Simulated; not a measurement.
# C (P6_3/mmc, 4 atoms in the cell): phonons and vibrational spectra

Aim: the vibrations of C (P6_3/mmc, 4 atoms in the cell), their spectra, and whether the structure is stable.

Program: an electronic-structure code. Level of theory: DFT LDA, scalar-relativistic, plane waves, PAW. Results are calculated unless marked as measured.

Experimental background.

For C, hexagonal graphite (earlier work), “The phonon dispersion of graphite by inelastic x-ray scattering” (2007, arxiv:0705.2418) quotes earlier work: lattice constant a 2.464 Å [literature value from earlier neutron diffraction, different sample]; lattice constant c 6.711 Å [literature value from earlier neutron diffraction, different sample]; infrared mode (A2u mode at Gamma) 107.5 meV [literature value quoted in introductory discussion; measurement details not given]; infrared mode (E1u IR-active mode at Gamma) 196.9 meV [literature value quoted in introductory discussion; measurement details not given].

“Can buckling account for the features seen in graphite's Raman spectra?” (2005, arxiv:cond-mat/0510783) quotes from earlier work for C, hexagonal graphite (graphite, earlier literature report): Raman mode (low-frequency E2g mode, zone centre) 42 cm⁻¹ [literature value quoted in the introduction].

Most raw output is cut from this account.

The database entry behind the starting cell differs from later determinations by our own check (0.1 to 0.3 % short, probably kX units), so it need not match the best structure at ambient conditions.

### 1. The structure

Symmetry: P6_3/mmc, No. 194, hexagonal system. The conventional cell has a = 2.456 Å, b = 2.456 Å, c = 6.696 Å, α = 90.00°, β = 90.00°, γ = 120.00°. Nearest to C lie 3 C at 1.42 Å. Nearest to C lie 3 C at 1.42 Å.

### 2. Relaxation

The cell and atoms are relaxed, since residual forces and stress would shift the frequencies.

input.yaml reads:

```yaml
crystal:
  lattice:
    - [2.456, 0.0, 0.0]
    - [-1.228, 2.1269583917, 0.0]
    - [0.0, 0.0, 6.696]
  atoms:
    - { symbol: C, position: [0.0, 0.0, 0.75] }
    - { symbol: C, position: [0.0, 0.0, 0.25] }
    - { symbol: C, position: [0.3333333333, 0.6666666667, 0.75] }
    - { symbol: C, position: [0.6666666667, 0.3333333333, 0.25] }
kpoints:
  mp_grid: { grid: [24, 24, 8] }
hamiltonian:
  xc: lda
scf:
  occupations: { method: gaussian, width: 0.1 }
output:
  forces: true
  stress: true
  eigenvalues: true
relax:
  adjacent_minimum: "off"
  f_tol: 0.005
  max_steps: 80
  cell: { stress_tol: 0.05 }
```

Started as:

```bash
$ dft run input.yaml --threads 4 --pin off --max-ram 15360MiB --backend cpu --events-out ev --progress --plain --runs-dir out
```

Wall time 12 s (4 threads of Arm Neoverse V1, shared host); peak memory 0.41 GiB; 46 s of CPU time.

Relaxation path:

```tsv
step	energy less that of the first step (eV)	largest force component (eV/Å)	pressure (GPa)	volume (Å³)
1	0.0000	0.0000	-3.89	34.98
2	-0.0067	0.0000	-1.20	34.64
3	-0.0077	0.0000	0.02	34.52
4*	-0.0059	0.0000	-0.06	34.52
5	-0.0062	0.0000	-0.01	34.46
6*	-0.0059	0.0000	-0.01	34.46
```

Relaxation steps marked * repeat the geometry before them on a plane-wave basis chosen anew for their cell, so energy and pressure can jump there.

The run keeps the 24 symmetry operations that it works with, so distortions that break them were not tested.

```tsv
conventional cell, symmetrised	before	after	change
a (Å)	2.456	2.445	-0.5 %
b (Å)	2.456	2.445	-0.5 %
c (Å)	6.696	6.656	-0.6 %
volume (Å³/atom)	8.74	8.61	-1.5 %
```

The relaxed structure:

```xyz
4
Lattice="2.4449 0.0000 0.0000 -1.2225 2.1174 0.0000 0.0000 0.0000 6.6562" Properties=species:S:1:pos:R:3 pbc="T T T"
C     0.0000    0.0000    4.9922
C     0.0000    0.0000    1.6641
C     0.0000    1.4116    4.9922
C     1.2225    0.7058    1.6641
```

This step gave:

* pressure: -0.01377 GPa
* volume per atom: 8.614 Å³
* gap on the k-mesh: 0 eV

In this step the volume went from 8.74 to 8.61 Å³/atom.

### 3. Relaxing to small forces for the phonons

Phonons need a cell at rest on their own settings, so the relaxation is repeated with tight tolerances on forces and stress, using the mesh and the filling of the phonon run that follows.

input.yaml reads:

```yaml
crystal:
  lattice:
    - [2.4449134672, 0.0, 0.0]
    - [-1.2224567336, 2.1173571727, 0.0]
    - [0.0, 0.0, 6.6562341665]
  atoms:
    - { symbol: C, position: [0.0, 0.0, 0.75] }
    - { symbol: C, position: [0.0, 0.0, 0.25] }
    - { symbol: C, position: [0.3333333333, 0.6666666667, 0.75] }
    - { symbol: C, position: [0.6666666667, 0.3333333333, 0.25] }
kpoints:
  mp_grid: { grid: [24, 24, 8] }
hamiltonian:
  xc: lda
scf:
  occupations: { method: methfessel_paxton, width: 0.2 }
output:
  forces: true
  stress: true
  eigenvalues: true
relax:
  adjacent_minimum: "off"
  f_tol: 0.001
  max_steps: 60
  cell: { stress_tol: 0.01 }
```

It took 9.1 s on 4 threads; peak memory 0.41 GiB; 35 s of CPU time.

Step by step:

```tsv
step	energy less that of the first step (eV)	largest force component (eV/Å)	pressure (GPa)	volume (Å³)
1	0.0000	0.0000	-0.01	34.46
2	-0.0001	0.0000	0.00	34.43
3*	0.0000	0.0000	-0.01	34.43
4	-0.0001	0.0000	0.00	34.42
5*	0.0000	0.0000	0.00	34.42
```

Relaxation steps marked * repeat the geometry before them on a plane-wave basis chosen anew for their cell, so energy and pressure can jump there.

Forces are held to the 24 operations that the run works with; a distortion that breaks them can't arise in this run.

```tsv
conventional cell, symmetrised	before	after	change
a (Å)	2.445	2.445	-0.0 %
b (Å)	2.445	2.445	-0.0 %
c (Å)	6.656	6.649	-0.1 %
volume (Å³/atom)	8.61	8.61	-0.1 %
```

This step gave:

| Item | Value |
| --- | --- |
| pressure | -0.002912 GPa |
| volume per atom | 8.606 Å³ |

The forces vanish by symmetry and the pressure is -0.003 GPa, within the tolerances set. The cell now holds 8.61 Å³/atom.

### 4. Modes at Γ

The zone centre is the only wavevector solved here; it holds the modes that light can see, as far as symmetry allows. No field response is asked, since the mesh shows no gap.

input.yaml, the sections that differ from step 3:

```yaml
crystal:
  lattice:
    - [2.4449026416, 0.0, 0.0]
    - [-1.2224513208, 2.1173477974, 0.0]
    - [0.0, 0.0, 6.6494068753]
  atoms:
    - { symbol: C, position: [0.0, 0.0, 0.75] }
    - { symbol: C, position: [0.0, 0.0, 0.25] }
    - { symbol: C, position: [0.3333333333, 0.6666666667, 0.75] }
    - { symbol: C, position: [0.6666666667, 0.3333333333, 0.25] }
output:
  eigenvalues: true
phonons:
  method: dfpt
# kpoints, hamiltonian, scf: as in step 3
# relax: removed
```

Wall time 31 s (4 threads); peak memory 1.3 GiB.

Numbers from this step:

| Quantity | Value |
| --- | --- |
| sum-rule residual before enforcement | 2.61e-5 eV/Å² |
| point group | 6/mmm |
| highest optical mode at the zone centre (no LO-TO term) | 1604 cm⁻¹ |
| lowest optical zone-centre mode | 41.87 cm⁻¹ |

Patterns of degenerate modes are one choice out of their space. Modes at Γ:

```tsv
mode	frequency (cm⁻¹)	symmetry
1	0.0	acoustic
2	0.0	acoustic
3	0.0	acoustic
4	41.9	E2g
5	41.9	E2g
6	109.7	B1g
7	885.0	B1g
8	890.2	A2u
9	1599.3	E2g
10	1599.3	E2g
11	1603.7	E1u
12	1603.7	E1u
```

Displacements in mode 4 (41.9 cm⁻¹), the largest set to 1:
```
C1   1.00 -0.05  0.00
C2  -1.00  0.05  0.00
C3   1.00 -0.05  0.00
C4  -1.00  0.05  0.00
```

Displacements in mode 11 (1603.7 cm⁻¹), the largest set to 1:
```
C1   1.00  0.00  0.00
C2   1.00  0.00  0.00
C3  -1.00  0.00  0.00
C4  -1.00  0.00  0.00
```

Before it was imposed, the acoustic sum rule was missed by 2.6e-5 eV/Å². Small misses are needed for a sound result but don't prove that mesh and cutoff are converged. The lowest optical mode is real, 41.9 cm⁻¹.

### 5. Outcome

```
space group after relaxation (within 0.01 Å)            : P6_3/mmc
volume per atom                                         : 8.61 Å³
electronic character                                    : no gap on this mesh
highest optical mode at the zone centre (no LO-TO term) : 1604 cm⁻¹
lowest optical zone-centre mode                         : 41.9 cm⁻¹
imaginary modes at Γ (the only wavevector solved)       : none
```

In words: The structure is stable against zone-centre distortions, since no mode there is imaginary; other wavevectors were not solved, so zone-boundary instabilities are untested. The optical modes at Γ span 42 to 1604 cm⁻¹. No dispersion was computed. With no gap, or one that is small against the smearing, the frequencies hang on the k mesh and the smearing, most of all near Kohn anomalies. These are harmonic frequencies at zero temperature: anharmonic shifts, linewidths and thermal expansion are left out.

Calculation against experiment:

```
                                         quantity  measured        LDA, PAW
                           lattice constant a (Å)     2.464  2.445 (-0.8 %)
                           lattice constant c (Å)     6.711  6.649 (-0.9 %)
      Raman mode, low-frequency E2g mode … (cm⁻¹)        42     42 (-0.3 %)
          infrared mode, A2u mode at Gamma (cm⁻¹)       867    890 (+2.7 %)
infrared mode, E1u IR-active mode at Gamma (cm⁻¹)      1588   1604 (+1.0 %)
```

Measured values from arxiv:0705.2418 (2007) and arxiv:cond-mat/0510783 (2005).

How well it matches: Measured modes were matched to the nearest mode of that symmetry; at LDA, PAW, 3 of them have a partner, and the computed frequencies miss them by 1.3 % on average (mean signed +1.1 %), which is good agreement. The lattice constant a is off by -0.8 %: fair agreement. The lattice constant c is off by -0.9 %: fair agreement. The grades are ours: good and fair within 0.7 and 1.5 % for the lattice constant a, 0.8 and 2 % for the lattice constant c, 3 and 7 % for the Raman mode and 3 and 7 % for the infrared mode. Zero-point motion and thermal expansion are not in the computed lattice constants, Raman mode and infrared mode.

[Logs are printed without paths, hosts, clocks, repeated set-up lines and the standing remarks that a program may print on its own settings, such as how far it seeks lower states.]

[Hosts, paths, dates, database ids (printed as entryN), source tags and the programs' standing remarks are cut or masked in the printed files.]
